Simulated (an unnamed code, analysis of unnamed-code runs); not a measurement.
# The self-interstitial Ga_i (6-fold void) in GaN (P6_3mc) at charge +2, part 2 of 2

How does the lattice of GaN (P6_3mc) respond to Ga_i (6-fold void) at charge +2, and which states lie at the filling edge? The model is a cell of 72 host atoms with 1 Ga put in.

unnamed code; plane-wave PAW DFT, PBE; relaxation and single points of a defect supercell at fixed charge in a uniform background.

So far: Starting point; Relaxing the atoms, PBE.

## (2) Relaxing the atoms, PBE (continued)

Level of this step: plane-wave PAW DFT, PBE; relaxation of all atoms of a defect supercell at fixed charge in a uniform background; PAW set soft_1 (unnamed code).

Relaxation path:

```tsv
step	energy less that of the first step (eV)	largest force component (eV/Å)
1	0.0000	14.1498
2	-7.1452	5.5278
3	-10.0357	1.7023
4	-10.5055	1.0332
5	-10.7450	0.6842
6	-10.8964	0.3918
7	-10.9884	0.1260
8	-10.9911	0.0197
9	-10.9914	0.0026
```

The atoms that moved most (Å, from the sites as typed, ahead of the random displacement, the mean shift of all atoms taken out):

```tsv
atom	dx	dy	dz	length
Ga73	0.000	-0.898	0.248	0.931
Ga41	-0.102	0.071	-0.212	0.246
Ga65	0.102	0.071	-0.212	0.246
Ga66	0.000	0.181	0.164	0.244
Ga33	0.000	-0.106	-0.212	0.236
Ga34	-0.146	-0.072	0.164	0.230
Ga58	0.146	-0.072	0.164	0.230
N72	0.000	0.028	0.083	0.088
```

The largest force component ends at 0.0026 eV/Å, within the tolerance of 0.01 eV/Å. The energy fell by 10.99 eV, counted from the randomly displaced start.

Neighbours of Ga73 at the end:

```tsv
atom	distance (Å)
N43	1.948
N67	1.949
N35	1.949
Ga41	2.449
Ga65	2.449
Ga33	2.450
Ga66	2.551
Ga34	2.551
Ga58	2.551
```

## (3) Single point on the relaxed structure

Defect states can disperse in a cell of this size, so the energy is taken again at a 2×2×2 shifted mesh, on the relaxed structure. This run also reports how far each state near the gap is spread, and the spin density at the nuclei.

The sampling is now a 2×2×2 shifted mesh.

qp2_M1.point/input.yaml reads:

```yaml
crystal:
  checkpoint: "../qp2_M1.relax_smeared.run"
  host: checkpoint
total_charge: 2
basis:
  ecutwfc: 420
  xc_grid: 2
hamiltonian:
  xc: pbe
  pseudopotentials: { kind: paw, paw: { folder: soft_1 } }
kpoints:
  mp_grid: { grid: [2, 2, 2], shift: [0.5, 0.5, 0.5] }
magnetization:
  spin_polarized: true
  initial_magnetization: 1
  spin_locking: { lock_magnetization: hard }
scf:
  occupations: { method: fermi_dirac, width: 0.01 }
  max_iter: 60
output:
  forces: true
  eigenvalues: true
  charged_corrections:
    epsilon: [5.83, 5.83, 6.02]
    static_epsilon: [10.1, 10.1, 11.19]
    defect_position: [0.72109, 0.775513, 0.34375]
  eigenstates: { localisation: true }
  populations: true
  efg: {}
  band_densities: [{ bands: [v1, v1] }, { bands: [c1, c1] }]
  write_density: true
  write_potential: true
  volumetric_format: npy
  elf: true
checkpoint:
  read: "../qp2_M1.relax_smeared.run"
  write: "../qp2_M1.point.run"
  compress: false
  write_wavefunctions: false
  write_every: 100000
```

The run is started by

```sh
dft run input.yaml --threads 4 --pin off --max-ram 11304MiB --backend cpu --events-out ev --progress --plain --runs-dir out
```

Numbers of over 12 decimals in the logs are rounded to 6 here.

The log of the run:

```text
[...]
Warning: the atoms were moved onto the symmetric positions of the space group found under crystal.symmetry.tolerance 1.0e-5 (fractional; [...]
Warning: crystal.symmetry: narrowed to the stabiliser of the k-point mesh — unitary ops 6 → 2; [...]
Warning: checkpoint.read: the run can stay near the saved state's solution: 58 site(s) moved relative to the saved geometry (max |Δs| = 8.050e-6 fractional); [...]
crystal.checkpoint: the structure is that of <dir>, a `relax` run, at its step 9: its result, under pbe at a charge of 2 e; 73 atoms read, 0 with a starting moment; crystal.structure_sha256 for this input is
[...]
Crystal: 73 atoms, lattice volume = 846.773 Å³
Basis set: ecut = 420 eV, 16529 PW (Γ), exchange–correlation on 144×144×144 points (8 copies of the dense FFT grid, shifted against one another)
Bands: 403, of which v1, the nominal top of the filled ones, is band 330 counted from 1 (329 counted from 0)
Symmetry: 2 space group operations
k-points: 3 of 8 (time reversal used)
[...]
Starting moments: Σ|m| = 1 μB on 73 of 73 sites; this step starts from the density that it was given
[...]
iter 1 solved again at ethr=8.81e-5 eV; its pass at ethr=3.10e-3 eV (dr2=5.80e-1 eV) is discarded
[...]
SCF iter   9: F=-153843.906172 eV  HF=-153843.906172 eV  |F-HF|=4.99e-8  |Δ(HF+E_count)|=   2.58e-7  Δρ=1.51e-6 (↑1.49e-6 ↓1.51e-6)  dr2=6.82e-8  dr2_m=1.50e-10  M=1.000 μB ∫|m|=1.121 μB  ethr=1.52e-11  ⟨swp⟩=11.8  Hψ=16951  notcnv=0
SCF 1 converged in 9 iterations: F = -153843.906172 eV  dr2 = 6.82e-8
[...]
SCF converged after 9 iterations
[...]
Magnetization: 1.0000 μB (330.0000 up, 329.0000 down)
Absolute magnetization: 1.0798 μB (∫|ρ↑−ρ↓|, with the PAW one-centre terms)
[...]
Per-site moments (μB) at R_I (Å): [(0.000129298, 0.804066), (0.000113191, 0.808212), (0.00744001, 0.808218), [... 70 left out ...]
Free energy (F): -153843.906172 eV
[...]
Internal energy: -153843.906172 eV  (E = F + TS)
E sigma→0 (E₀):  -153843.906172 eV
Fermi energy:    11.797816 (↑ 12.080031, ↓ 10.601845) eV
[...]
--- Forces (eV/Å), atoms counted from 1 ---
  atom   1  Ga     0.00303904    -0.00175459    -0.03201190
  atom   2  Ga     0.00988709    -0.00570831    -0.05187786
  [... 32 atoms left out ...]
  atom  35  N      0.00146663    -0.74112666     0.46725679
  atom  36  N     -0.44732774    -0.25232760    -0.33151747
  [... 4 atoms left out ...]
  atom  41  Ga     0.37952329    -0.21911787     0.16561427
  [... 1 atom left out ...]
  atom  43  N     -0.63884741     0.36883872     0.45904455
  [... 16 atoms left out ...]
  atom  60  N      0.44221907    -0.25531530    -0.32450020
  [... 4 atoms left out ...]
  atom  65  Ga    -0.37788549    -0.21643451     0.16757942
  atom  66  Ga     0.00017292    -0.13660830    -0.16919705
  atom  67  N      0.64256783     0.36929319     0.46725679
  atom  68  N     -0.00514175     0.51356098    -0.33151747
  [... 4 atoms left out ...]
  atom  73  Ga     0.00512185    -0.00295710    -0.40856407
  max |Σ_I F_I| component: 1.11e-4 eV/Å
--- PAW observables at the nuclei: V_zz in 10²¹ V/m², potentials from the cell's mean, atoms counted from 1 ---
  [... 68 lines on atoms farther from the defect left out ...]
  atom  35  N  V_zz =    +1.478744   η = 0.0159   by run symmetry: allowed
            electrostatic potential = -517.461261 V   contact ρ = 1417.789532 e/Å³   contact ρ_s (e/Å³): all electrons +0.944993, valence +0.978846
  atom  36  N  V_zz =    +1.166016   η = 0.0604   by run symmetry: allowed
[...]
atom  41  Ga V_zz =   +11.999590   η = 0.8040   by run symmetry: allowed
[...]
atom  43  N  V_zz =    +1.522525   η = 0.0409   by run symmetry: allowed
[...]
atom  60  N  V_zz =    +1.118184   η = 0.0695   by run symmetry: allowed
[...]
atom  65  Ga V_zz =   +12.014711   η = 0.8107   by run symmetry: allowed
[...]
atom  66  Ga V_zz =   -10.214280   η = 0.7611   by run symmetry: allowed
[...]
atom  67  N  V_zz =    +1.478744   η = 0.0159   by run symmetry: allowed
[...]
atom  68  N  V_zz =    +1.166016   η = 0.0604   by run symmetry: allowed
[...]
atom  73  Ga V_zz =    +2.740674   η = 0.0097   by run symmetry: allowed
[...]
F Makov-Payne    = n/a  (the rows are of the electrons' constant alone; dft place-levels tells what screens the charge)
[...]
--- Band table (eV; the first three rows and the last of 6) ---
[...]
[... further k-points left out ...]
--- Löwdin populations: 73 sites ---
  site symbol       q [e]    m [muB]
     0     Ga     12.1772     0.0008
     1     Ga     12.1861     0.0013
  [... 32 atoms left out ...]
    34      N      5.7367     0.0590
    35      N      5.7368     0.0638
  [... 4 atoms left out ...]
    40     Ga     12.1914     0.0017
  [... 1 atom left out ...]
    42      N      5.7366     0.0595
  [... 16 atoms left out ...]
    59      N      5.7370     0.0644
  [... 4 atoms left out ...]
    64     Ga     12.1913     0.0016
    65     Ga     12.1800    -0.0003
    66      N      5.7367     0.0590
    67      N      5.7368     0.0638
  [... 4 atoms left out ...]
    72     Ga     12.3746     0.2916
  spilling = 0.001539 (of n_electrons = 659.000000)
--- Band densities, each state counted as filled ---
  window                                       electrons  max residual (eV)  cut levels
  bands: [v1, v1]                    1.000000 + 1.000000             2.0e-4           0
  bands: [c1, c1]                    1.000000 + 1.000000             2.1e-4           0
```

Run time: 4.1 min. Hardware: 4 threads of Arm Neoverse V1, shared host; peak memory 6.3 GiB.

Under PBE at a 2×2×2 shifted mesh the largest force component on this structure is 0.74 eV/Å, so it isn't at rest in these settings.

From eigenstates.tsv, first k-point; energies on the run's zero. The participation number counts the atoms that a state is spread over, of 73; bands count from 0.

```tsv
spin	band	energy (eV)	occupation	participation	largest share on	share
down	323	8.891	1.00	42.1	N71	0.05
down	324	8.928	1.00	42.3	N8	0.05
down	325	8.958	1.00	44.0	N60	0.04
down	326	8.971	1.00	41.0	N48	0.04
down	327	9.175	1.00	46.3	N15	0.03
down	328	9.224	1.00	41.1	N7	0.04
down	329	12.167	0.00	13.6	Ga73	0.22
down	330	12.855	0.00	56.0	Ga73	0.06
down	331	13.358	0.00	52.3	Ga58	0.04
down	332	13.459	0.00	56.5	Ga41	0.04
down	333	13.629	0.00	59.9	Ga58	0.04
up	324	8.910	1.00	41.9	N63	0.04
up	325	8.936	1.00	43.6	N47	0.05
up	326	8.956	1.00	40.5	N31	0.04
up	327	9.156	1.00	45.7	N4	0.03
up	328	9.210	1.00	40.4	N7	0.04
up	329	11.795	1.00	10.3	Ga73	0.26
up	330	12.785	0.00	64.4	Ga73	0.04
up	331	13.318	0.00	50.6	N67	0.04
up	332	13.429	0.00	55.6	Ga41	0.04
up	333	13.598	0.00	60.2	Ga58	0.04
up	334	13.715	0.00	63.5	N43	0.03
```

Under PBE at the first k-point of a 2×2×2 shifted mesh, the highest filled state is spin up, spread over 10 of 73 atoms, and the lowest empty one, 0.37 eV above it, is spin down, spread over 14 of 73 atoms.

Löwdin populations of the atoms near the centre, and their excess over far atoms of the same element, which can also hold differences between inequivalent host sites (the log counts sites from 0):

```tsv
atom	distance from the centre (Å)	electrons	excess
Ga73	0.93	12.375	0.189
N43	1.84	5.737	-0.013
N67	1.85	5.737	-0.013
N68	1.92	5.737	-0.013
Ga41	2.09	12.191	0.006
Ga65	2.10	12.191	0.006
Ga66	2.12	12.180	-0.005
N35	2.87	5.737	-0.013
```

The largest moments in the atoms' spheres: Ga73 0.09, N60 0.05, N36 0.05, N68 0.05, N43 0.05, N67 0.05 μB.

Contact couplings A = (2/3) μ0 ge μB gN μN ρs / (2S h), for each element's most abundant magnetic isotope:

```tsv
atom	isotope	distance from the centre (Å)	contact spin density (e/Å³)	A (MHz)
Ga73	69Ga	0.93	22.7	3621.5
Ga42	69Ga	3.76	1.36	216.1
Ga18	69Ga	3.77	1.33	211.4
Ga26	69Ga	4.92	1.33	211.4
Ga62	69Ga	4.41	0.410	65.4
Ga38	69Ga	4.40	0.402	64.1
Ga70	69Ga	3.79	0.402	64.1
Ga57	69Ga	4.37	0.321	51.1
Ga9	69Ga	4.36	0.313	49.9
Ga49	69Ga	3.00	0.313	49.9
```

Spin density in the ac plane at fractional y = 0.776, through the centre, with atoms of Ga and N within 0.45 Å of it.

Ten even steps from '_' (0.00 e/Å³) to '@' (0.12 e/Å³), each cell a mean:
```
______________________________________________________
______________________________________________________
______________________________________________________
______________________________________________________
______________________________________________________
______________________________________________________
______________________________________________________
______________________________________________________
______________________________________________________
______________________________________________________
______________________________________________________
______________________________________________________
____________________________..__..__________........__
__________..________________..%%##..________--@@==____
____________________________::++--____....__..++==..__
____________________________________::----..__________
__________________________________..--==--::__________
____________________________________........__________
______________________________________________________
______________________________________________________
______________________________________________________
______________________________________________________
______________________________________________________
______________________________________________________
```
Columns run along a (9.7 Å), rows up along c (10.5 Å). Atoms in or near the plane, at fractional coordinates: Ga at (0.22, 0.25), N at (0.22, 0.44), Ga at (0.22, 0.75), N at (0.22, 0.94), Ga at (0.55, 0.23), N at (0.56, 0.44), Ga at (0.56, 0.75), N at (0.56, 0.94), Ga at (0.90, 0.23), N at (0.88, 0.44), Ga at (0.89, 0.75), N at (0.89, 0.94).

Electrostatic potential energy in the ac plane at fractional y = 0.776, through the centre, with atoms of Ga and N within 0.45 Å of it. With pseudopotentials it is smooth inside the atoms' cores, unlike the true potential.

Ten even steps from '_' (-33 eV) to '@' (40 eV), each cell a mean:
```
++==++++==..__::++++==++++==____::++++==++++==____::++
++++++++--____..++++++++++--____..++++++++++--____..++
********++::::--++********++--::==++********++--::==++
********++====++++******++++====++++********++====++++
++****++==**##++==++****++==**##++==++****++==**##++==
++**++==**@@@@%%==++**++==**@@@@%%==++**++==**@@@@%%==
++**++++++@@@@##==++**++++++%%@@##==++**++++++%%@@##==
++****++==++++==++++****++==++++==++******++====++==++
********++++++++**********++++++++**********++++++++**
******************************************************
++++++++**********++++++++**********++++++++**********
++====++++++==++++++====++++++==++++++++++++++====++++
++++++++==..__::++++==++++==..__..++++++++++--____::++
++++++++--____..++++++++++==______==++++++++::____..++
********++::::==++********++--::--++======++==::::==**
********++====++++********++++++++++======++++++++++++
++****++==**##++==++****++==++++==++++++++++====++==++
++++++==**@@@@%%==++**++==**@@@@++==++++++++==##@@%%==
++++++++++@@@@##==++++++==##@@@@##==++**++++++@@@@@@++
++****++==++++==++++**++++++####==++++****++==**##**==
********++++++++********++++====++++********++======++
****************************++++****************++++**
++++++++**********++++++++**********++++++++**********
++====++++++++++++++==++++++++==++++++====++++++==++++
```
Columns run along a (9.7 Å; values clipped at the 3rd and 97th percentile), rows up along c (10.5 Å). Atoms in or near the plane, at fractional coordinates: Ga at (0.22, 0.25), N at (0.22, 0.44), Ga at (0.22, 0.75), N at (0.22, 0.94), Ga at (0.55, 0.23), N at (0.56, 0.44), Ga at (0.56, 0.75), N at (0.56, 0.94), Ga at (0.90, 0.23), N at (0.88, 0.44), Ga at (0.89, 0.75), N at (0.89, 0.94).

ELF in the ac plane at fractional y = 0.776, through the centre, with atoms of Ga and N within 0.45 Å of it. It is the smooth field of the valence electrons, not physical close to the nuclei.

Ten even steps from '0' (0.02) to '9' (0.80), each cell a mean:
```
322698698322697598322697599
412795289412795289412795289
311599997301589997301589997
100256654100245553100245553
111121122111121112111121112
343210002343210002344210002
576310012576310012576320012
677422123677422223576422223
455311112455311112344211112
222100000222100000122100000
111123321121123332111123321
222378885222368886322478885
312697698422598588423797698
312795289512696278423694399
201599997301599996322489997
100246653100246653222246653
111121112111122222222322222
233210002233210012333220002
466310012465310012455320002
566422223576321123566421112
455311112454321112455311112
122100000122100001122100001
111122321111123321111123322
222368885222478885222378886
```
Columns run along a (9.7 Å), rows up along c (10.5 Å). Atoms in or near the plane, at fractional coordinates: Ga at (0.22, 0.25), N at (0.22, 0.44), Ga at (0.22, 0.75), N at (0.22, 0.94), Ga at (0.55, 0.23), N at (0.56, 0.44), Ga at (0.56, 0.75), N at (0.56, 0.94), Ga at (0.90, 0.23), N at (0.88, 0.44), Ga at (0.89, 0.75), N at (0.89, 0.94).

From the caveats of place-levels on the PBE run of this state at a 2×2×2 shifted mesh, each cut to its opening words:

- charge +2 (1 μB): it parts from the run at its places by a charge that spreads by about 2.5 Å along one vector (1.4 Å or more is wide), by its potential at epsilon [5.83, 5.83, [...]
- charge +2 (1 μB): the host's ions (past the first shell or, of a walk that freed a part, those that it held) aren't shown at rest: they stand up to 0.237 Å off their sites, 1.95 [...]

## (4) What came out

```json
{"charge": "+2", "total moment": "1.00 μB, locked in the input", "energy gained in the first finished relaxation of this state as set up": "10.99 eV, from the start as set up", "largest displacement from the places given at the start": "0.93 Å", "neighbours of Ga73": "N 1.95, N 1.95, N 1.95, Ga 2.45, Ga 2.45, Ga 2.45 Å", "correction by place-levels, image charge and alignment (PBE)": "1.26 eV", "highest filled state at the first k-point": "spin up, spread over 10 of 73 atoms", "lowest empty state at the first k-point": "0.37 eV above it, spin down, spread over 14 of 73 atoms"}
```

At charge +2 the cell relaxes by 10.99 eV from its start (a figure that depends in part on that start) in its first finished relaxation; after the last one (PBE) atoms stand up to 0.93 Å from the places given at the start; at the first k-point the highest filled state is spread over 10 of 73 atoms and the lowest empty one lies 0.37 eV above it. place-levels (PBE) holds charge +2 at 1 μB, and puts (+3/+2) at 1.15 eV above the valence top, with a gap of 1.71 eV. The energy fell by 10.991 eV from the randomly displaced start; against the sites as typed, Ga73 ends farthest off, by 0.93 Å, once the mean shift is taken out. Ga73 ends 0.93 Å from where it was put, so the defect's name tells the start alone. Against a neutral run at the same places, place-levels reads the difference in charge as wide (2.55 Å where it is widest against the cell, wide from 1.45 Å); the carrier so read can be that of either run. Keep in mind: PBE makes the gap too small and tends to spread out bound carriers; force components of up to 0.74 eV/Å remain in a run at the final settings.

[Logs are printed without paths, hosts, clocks, repeated set-up lines and the standing remarks that a program may print on its own settings, such as how far it seeks lower states.]

[Hosts, paths, dates, database ids (printed as entryN), source tags and the programs' standing remarks are cut or masked in the printed files.]

[A defect's name tells the site on which it was built; relaxed atoms can leave that site.]

[For some hosts the program warned that the k-mesh of the response run may be too coarse for force constants and the static dielectric constant; such warnings are not shown here.]
